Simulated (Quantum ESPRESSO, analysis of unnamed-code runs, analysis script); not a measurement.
## V_N in AlN (P6_3mc): levels at two cutoffs (Quantum ESPRESSO)

Aim: the levels and formation energies of V_N in AlN (P6_3mc), first at a low plane-wave cutoff, which gives cheap structures, then at a higher one. The model is a cell of 72 host atoms with 1 N taken out.

Method: two cutoffs on one cell, in Quantum ESPRESSO 7.5.

## 1. Set-up

The cell holds 71 atoms: 36 Al and 35 N. Its edges and angles: a = 9.345 Å, b = 9.345 Å, c = 9.978 Å, α = 90.0°, β = 90.0°, γ = 120.0°. It derives from AlN (space group P6_3mc). Nearest the centre at fractional (0.556, 0.444, 0.440): Al57 at 1.89 Å, Al26 at 1.89 Å, Al34 at 1.89 Å, Al33 at 1.90 Å, N63 at 3.08 Å, N59 at 3.08 Å, N32 at 3.08 Å, N28 at 3.08 Å.

Coordinates:

```
CELL_PARAMETERS angstrom
9.34497 0.00000 0.00000
-4.67248 8.09298 0.00000
0.00000 0.00000 9.97783
ATOMIC_POSITIONS crystal
Al 0.22222 0.11111 0.24956
Al 0.11111 0.22222 0.49956
N 0.22222 0.11111 0.44044
N 0.11111 0.22222 0.19044
Al 0.22222 0.11111 0.74956
Al 0.11111 0.22222 0.99956
N 0.22222 0.11111 0.94044
N 0.11111 0.22222 0.69044
Al 0.22222 0.44444 0.24956
Al 0.11111 0.55556 0.49956
N 0.22222 0.44444 0.44044
N 0.11111 0.55556 0.19044
Al 0.22222 0.44444 0.74956
Al 0.11111 0.55556 0.99956
N 0.22222 0.44444 0.94044
N 0.11111 0.55556 0.69044
Al 0.22222 0.77778 0.24956
Al 0.11111 0.88889 0.49956
N 0.22222 0.77778 0.44044
N 0.11111 0.88889 0.19044
Al 0.22222 0.77778 0.74956
Al 0.11111 0.88889 0.99956
N 0.22222 0.77778 0.94044
N 0.11111 0.88889 0.69044
Al 0.55556 0.11111 0.24956
Al 0.44444 0.22222 0.49956
N 0.55556 0.11111 0.44044
N 0.44444 0.22222 0.19044
Al 0.55556 0.11111 0.74956
Al 0.44444 0.22222 0.99956
N 0.55556 0.11111 0.94044
N 0.44444 0.22222 0.69044
Al 0.55556 0.44444 0.24956
Al 0.44444 0.55556 0.49956
N 0.44444 0.55556 0.19044
Al 0.55556 0.44444 0.74956
Al 0.44444 0.55556 0.99956
N 0.55556 0.44444 0.94044
N 0.44444 0.55556 0.69044
Al 0.55556 0.77778 0.24956
Al 0.44444 0.88889 0.49956
N 0.55556 0.77778 0.44044
N 0.44444 0.88889 0.19044
Al 0.55556 0.77778 0.74956
Al 0.44444 0.88889 0.99956
N 0.55556 0.77778 0.94044
N 0.44444 0.88889 0.69044
Al 0.88889 0.11111 0.24956
Al 0.77778 0.22222 0.49956
N 0.88889 0.11111 0.44044
N 0.77778 0.22222 0.19044
Al 0.88889 0.11111 0.74956
Al 0.77778 0.22222 0.99956
N 0.88889 0.11111 0.94044
N 0.77778 0.22222 0.69044
Al 0.88889 0.44444 0.24956
Al 0.77778 0.55556 0.49956
N 0.88889 0.44444 0.44044
N 0.77778 0.55556 0.19044
Al 0.88889 0.44444 0.74956
Al 0.77778 0.55556 0.99956
N 0.88889 0.44444 0.94044
N 0.77778 0.55556 0.69044
Al 0.88889 0.77778 0.24956
Al 0.77778 0.88889 0.49956
N 0.88889 0.77778 0.44044
N 0.77778 0.88889 0.19044
Al 0.88889 0.77778 0.74956
Al 0.77778 0.88889 0.99956
N 0.88889 0.77778 0.94044
N 0.77778 0.88889 0.69044
```

The host's dielectric constants go in as inputs: (4.51, 4.51, 4.73) along x, y and z for the electrons alone, (8.19, 8.19, 9.69) along x, y and z with the ions, from a response run on this crystal (DFPT, PBEsol, ph.x of Quantum ESPRESSO) at that run's own cell.

The cell's shortest repeat is 9.3 Å.

## 2. The charge states at 27 Ry

Each charge needs its own total energy at its own relaxed structure. The atoms start from small random displacements, which break the symmetry of the ideal sites. A uniform background keeps charged cells neutral.

Method: Quantum ESPRESSO plane-wave DFT, PBEsol, GBRV 1.5 PBEsol potentials. One state in full; the table below says how the others differ.

Input file pw.in:

```
&CONTROL
  calculation = 'relax'
  prefix = 'pwscf'
  outdir = './tmp'
  pseudo_dir = './pseudo'
  tprnfor = .true.
  disk_io = 'low'
  nstep = 70
  forc_conv_thr = 0.00097
  etot_conv_thr = 0.0001
/
&SYSTEM
  ibrav = 0
  nat = 71
  ntyp = 2
  ecutwfc = 27
  ecutrho = 216
  nbnd = 145
  occupations = 'fixed'
  tot_charge = 1
  nosym = .true.
/
&ELECTRONS
  conv_thr = 7d-08
  electron_maxstep = 100
  mixing_beta = 0.5
/
&IONS
  ion_dynamics = 'bfgs'
/
ATOMIC_SPECIES
Al    26.9815 al_pbesol_v1.uspp.F.UPF
N     14.0070 n_pbesol_v1.2.uspp.F.UPF
CELL_PARAMETERS angstrom
   9.3449669904   -0.0000000009    0.0000000000
  -4.6724836455    8.0929788936    0.0000000000
   0.0000000000    0.0000000000    9.9778323648
ATOMIC_POSITIONS crystal
Al     0.2259875568    0.1164298145    0.2472309910
Al     0.1107378797    0.2167283999    0.5001200733
[... 23 atom lines left out ...]
Al     0.4386826118    0.2190301223    0.5013455940
N      0.5543408763    0.1156882151    0.4396885109
N      0.4422107539    0.2256612404    0.1885359723
[... 3 atom lines left out ...]
N      0.4474633302    0.2230563115    0.6861131002
Al     0.5549793251    0.4400864175    0.2527799555
Al     0.4430889166    0.5507114911    0.5025063422
N      0.4417920483    0.5587164153    0.1921192023
[... 3 atom lines left out ...]
N      0.4435886316    0.5503371476    0.6925603900
[... 2 atom lines left out ...]
N      0.5528238936    0.7726819696    0.4376111019
[... 14 atom lines left out ...]
Al     0.7760944726    0.5495672623    0.4994479615
[... 1 atom line left out ...]
N      0.7815619077    0.5598061048    0.1937273129
[... 3 atom lines left out ...]
N      0.7733912292    0.5570828412    0.6909962146
[... 7 atom lines left out ...]
N      0.7811176623    0.8865819887    0.6884643879
K_POINTS crystal
1
0.25 0.25 0.25 1.0
```

Input file pp_potential.in:

```
&INPUTPP
  prefix = 'pwscf'
  outdir = './tmp'
  filplot = 'potential.dat'
  plot_num = 11
/
&PLOT
  nfile = 1
  filepp(1) = 'potential.dat'
  iflag = 3
  output_format = 6
  fileout = 'potential.cube'
/
```

Command:

```console
$ OMP_NUM_THREADS=1 mpirun -n 2 pw.x -in pw.in > pw.out
$ OMP_NUM_THREADS=1 mpirun -n 2 pp.x -in pp_potential.in > pp_potential.out
```

Output:

```text
[shortened: banners, details of potentials and solvers, and blank lines are left out]
     bravais-lattice index     =            0
     lattice parameter (alat)  =      17.6594  a.u.
     unit-cell volume          =    5092.3587 (a.u.)^3
     number of atoms/cell      =           71
     number of atomic types    =            2
     number of electrons       =       282.00
     number of Kohn-Sham states=          145
     kinetic-energy cutoff     =      27.0000  Ry
     charge density cutoff     =     216.0000  Ry
     scf convergence threshold =      7.0E-08
     mixing beta               =       0.5000
     number of iterations used =            8  plain     mixing
     energy convergence thresh.=      1.0E-04
     force convergence thresh. =      9.7E-04
     Exchange-correlation= SLA  PW   PSX  PSC
                           (   1   4  10   8   0   0   0)
     nstep                     =           70
     crystal axes: (cart. coord. in units of alat)
               a(1) = (   1.000000  -0.000000   0.000000 )
[...]
total energy              =    -950.63204455 Ry
     estimated scf accuracy    <          7.2E-10 Ry
     iteration #  7     ecut=    27.00 Ry     beta= 0.50
[...]
k = 0.2500 0.4330 0.2341 ( 12071 PWs)   bands (ev):
    -7.9674  -7.6561  -7.6441  -7.5125  -7.2333  -7.2238  -6.8437  -6.8173
[...]
highest occupied, lowest unoccupied level (ev):     7.2379   10.6368
!    total energy              =    -950.63204455 Ry
     estimated scf accuracy    <          1.5E-10 Ry
[...]
convergence has been achieved in   7 iterations
     Forces acting on atoms (cartesian axes, Ry/au):
     atom    1 type  1   force =    -0.00000467    0.00004390   -0.00025569
[...]
Total force =     0.004148     Total SCF correction =     0.000019
[...]
bfgs converged in  12 scf cycles and  11 bfgs steps
[...]
End of BFGS Geometry Optimization
     Final energy             =    -950.6320445512 Ry
[...]
ATOMIC_POSITIONS (crystal)
Al               0.2199791449        0.1099327372        0.2494723459
[...]
JOB DONE.
```

Wall time 7.3 min (2 MPI ranks of Arm Neoverse V2, shared host); peak memory 0.97 GiB.

The runs, on 2 MPI ranks of Arm Neoverse V2, shared host:

```
charge  moment held (μB)                k-points  occupations    outcome  force calls  largest force component (eV/Å)     time
    +1           no spin  one point at (¼, ¼, ¼)        fixed  converged           12                           0.020  7.3 min
    +3           no spin  one point at (¼, ¼, ¼)        fixed  converged           18                           0.019   12 min
    +2                 1  one point at (¼, ¼, ¼)        fixed  converged           17                           0.024   21 min
```

## 3. The charge states at 40 Ry

Each charge needs its own total energy at its own relaxed structure. These runs start from structures relaxed at a lower cutoff in the same cell. A uniform background keeps charged cells neutral.

Method: Quantum ESPRESSO plane-wave DFT, PBEsol, GBRV 1.5 PBEsol potentials. One state in full; the table below says how the others differ.

Input file pw.in:

```
&CONTROL
  calculation = 'relax'
  prefix = 'pwscf'
  outdir = './tmp'
  pseudo_dir = './pseudo'
  tprnfor = .true.
  disk_io = 'low'
  nstep = 70
  forc_conv_thr = 0.00097
  etot_conv_thr = 0.0001
/
&SYSTEM
  ibrav = 0
  nat = 71
  ntyp = 2
  ecutwfc = 40
  ecutrho = 324
  nbnd = 145
  occupations = 'fixed'
  tot_charge = 1
  nosym = .true.
/
&ELECTRONS
  conv_thr = 7d-08
  electron_maxstep = 100
  mixing_beta = 0.5
/
&IONS
  ion_dynamics = 'bfgs'
/
ATOMIC_SPECIES
Al    26.9815 al_pbesol_v1.uspp.F.UPF
N     14.0070 n_pbesol_v1.2.uspp.F.UPF
CELL_PARAMETERS angstrom
   9.3449669907   -0.0000000009    0.0000000000
  -4.6724836458    8.0929788935    0.0000000000
   0.0000000000    0.0000000000    9.9778323650
ATOMIC_POSITIONS crystal
Al     0.2199791449    0.1099327372    0.2494723459
Al     0.1095524377    0.2206899611    0.5003467363
[... 23 atom lines left out ...]
Al     0.4409105968    0.2161339035    0.5002802663
[... 1 atom line left out ...]
N      0.4436529846    0.2216442840    0.1924953390
[... 3 atom lines left out ...]
N      0.4446823329    0.2228366808    0.6889283414
Al     0.5544863546    0.4439286680    0.2428167141
Al     0.4412612980    0.5568450057    0.5003713445
N      0.4437101946    0.5548425052    0.1919895229
Al     0.5551086038    0.4437343016    0.7508118217
[... 2 atom lines left out ...]
N      0.4446935976    0.5539080639    0.6891432703
[... 17 atom lines left out ...]
Al     0.7822122023    0.5572168746    0.5002881148
[... 1 atom line left out ...]
N      0.7767643739    0.5547387044    0.1924751442
[... 3 atom lines left out ...]
N      0.7760905003    0.5538723913    0.6890478584
[... 2 atom lines left out ...]
N      0.8874803987    0.7763562748    0.4402026052
[... 4 atom lines left out ...]
N      0.7773192169    0.8876930472    0.6903618215
K_POINTS crystal
1
0.25 0.25 0.25 1.0
```

pp_potential.in is that of step 2.

Output:

```text
[shortened: banners, details of potentials and solvers, and blank lines are left out]
[banner, memory and clock lines left out]
     bravais-lattice index     =            0
     lattice parameter (alat)  =      17.6594  a.u.
     unit-cell volume          =    5092.3587 (a.u.)^3
     number of atoms/cell      =           71
     number of atomic types    =            2
     number of electrons       =       282.00
     number of Kohn-Sham states=          145
     kinetic-energy cutoff     =      40.0000  Ry
     charge density cutoff     =     324.0000  Ry
     scf convergence threshold =      7.0E-08
     mixing beta               =       0.5000
     number of iterations used =            8  plain     mixing
     energy convergence thresh.=      1.0E-04
     force convergence thresh. =      9.7E-04
     Exchange-correlation= SLA  PW   PSX  PSC
                           (   1   4  10   8   0   0   0)
     nstep                     =           70
     crystal axes: (cart. coord. in units of alat)
[...]
iteration #  2     ecut=    40.00 Ry     beta= 0.50
[...]
total energy              =    -951.27431559 Ry
     estimated scf accuracy    <       0.00000061 Ry
     iteration # 15     ecut=    40.00 Ry     beta= 0.50
[...]
k = 0.2500 0.4330 0.2341 ( 21770 PWs)   bands (ev):
    -7.9400  -7.6275  -7.6157  -7.4836  -7.2032  -7.1937  -6.8116  -6.7853
[...]
highest occupied, lowest unoccupied level (ev):     7.2264   10.6316
!    total energy              =    -951.27431564 Ry
     estimated scf accuracy    <       0.00000004 Ry
[...]
convergence has been achieved in  15 iterations
     Forces acting on atoms (cartesian axes, Ry/au):
     atom    1 type  1   force =    -0.00002934    0.00001598   -0.00030133
[...]
Total force =     0.004418     Total SCF correction =     0.000226
[...]
bfgs converged in   1 scf cycles and   0 bfgs steps
[...]
End of BFGS Geometry Optimization
     Final energy             =    -951.2743156395 Ry
[...]
ATOMIC_POSITIONS (crystal)
Al               0.2199791449        0.1099327372        0.2494723459
```

The job ended after 1.9 min (2 MPI ranks; peak memory 1.3 GiB).

The runs, on 2 MPI ranks of Arm Neoverse V2, shared host:

```
charge  moment held (μB)                k-points  occupations    outcome  force calls  largest force component (eV/Å)     time
    +1           no spin  one point at (¼, ¼, ¼)        fixed  converged            1                           0.023  1.9 min
    +3           no spin  one point at (¼, ¼, ¼)        fixed  converged            1                           0.022  1.7 min
    +2                 1  one point at (¼, ¼, ¼)        fixed  converged            2                           0.017  4.9 min
```

## 4. Corrections

A charged cell interacts with its periodic copies and the background. The energy of a point charge, screened by the host's static dielectric constant, removes the leading part. The potential at far atoms (Gaussian weight of 0.7 Å), less the host's and less the model's, gives a shift, which enters times the charge. Each cutoff has its own host run, band edges and elemental references.

The cutoff of 27 Ry, by state, in eV:

```
charge  moment (μB)  energy over the host, electrons at the valence top  point-charge term  shift at far sites  its spread  correction
    +1            0                                             275.880              0.261              -0.130       0.022       0.131
    +2            1                                             275.235              1.044              -0.207       0.063       0.629
    +3            0                                             274.335              2.348              -0.300       0.126       1.450
```

The cutoff of 40 Ry, by state, in eV:

```
charge  moment (μB)  energy over the host, electrons at the valence top  point-charge term  shift at far sites  its spread  correction
    +1            0                                             276.125              0.261              -0.130       0.022       0.131
    +2            1                                             275.474              1.044              -0.207       0.063       0.629
    +3            0                                             274.569              2.348              -0.299       0.126       1.452
```

## 5. Side by side

Gap and levels in eV, each from its own valence top; in brackets without the correction:

```
cutoff    gap        (+3/+2)        (+2/+1)
 27 Ry  4.038  0.080 (0.900)  0.146 (0.645)
 40 Ry  4.075  0.082 (0.905)  0.153 (0.651)
```

Formation energies in eV, Fermi level at the valence top, the exchanged atoms taken from or given to their elements:

```
charge  27 Ry  40 Ry  difference
    +3  2.750  2.719      -0.031
    +2  2.830  2.802      -0.028
    +1  2.976  2.955      -0.021
```

## 6. Summary of results

```yaml
difference_in_the_gap: 0.037 eV
largest_difference_in_a_level: 0.007 eV
largest_difference_in_a_formation_energy: 0.031 eV
```

What this shows: The corrected levels differ by at most 0.007 eV, at (+2/+1), the gaps by 0.037 eV and the formation energies by 0.031 eV. The cutoff of 27 Ry gives (+3/+2) at 0.08 and (+2/+1) at 0.15 eV from the valence top, in doubt (see the remarks), in a gap of 4.04 eV (charges +1 to +3 were run). The cutoff of 40 Ry gives (+3/+2) at 0.08 and (+2/+1) at 0.15 eV from the valence top, in doubt (see the remarks), in a gap of 4.08 eV (charges +1 to +3 were run). From the first structures the second relaxations gained under 0.001 eV. The remarks that follow take the numbers of the cutoff of 40 Ry. (+3/+2) lies within 0.15 eV of a band edge, inside the error of the method. At this k-point the host supercell misses the unit cell's energy on a dense mesh by 0.016 eV an atom, so the levels may move on a mesh. The largest move off an ideal site is 0.1 Å at charge +1 and 0.6 Å at +3; each charge was relaxed from one start, so a lower structure may have been missed. At charge +1, the lowest that was run, an empty one-electron level stands about 3.7 eV above the valence top, so further levels may lie in the gap at charges that weren't run. The potential shift scatters over the far sites; times the charge that is up to 0.38 eV, a measure of how far the corrections hold. Under Al-rich conditions the lowest formation energy of the charges run is negative for Fermi levels from 0.00 to 0.09 eV. The elemental reference is the N2 molecule, taken at 0 K, with no correction of the binding and no zero-point energy. Core time for the states listed: 81 min with the cutoff of 27 Ry, from displaced ideal sites, 17 min with the cutoff of 40 Ry from relaxed ones, on shared hosts. Two cutoffs alone don't show that the higher one is converged. What this leaves open: one k-point off the zone centre stands for the whole zone; PBEsol makes the gap too small and tends to spread out bound carriers.

[Logs are printed without paths, hosts, clocks, repeated set-up lines and the standing remarks that a program may print on its own settings, such as how far it seeks lower states.]

[Hosts, paths, dates, database ids (printed as entryN), source tags and the programs' standing remarks are cut or masked in the printed files.]

[Where a table of states has a column of steps, it counts the stored structures, which are thinned; the runs took as many ionic steps or more.]

[For some hosts the program warned that the k-mesh of the response run may be too coarse for force constants and the static dielectric constant; such warnings are not shown here.]
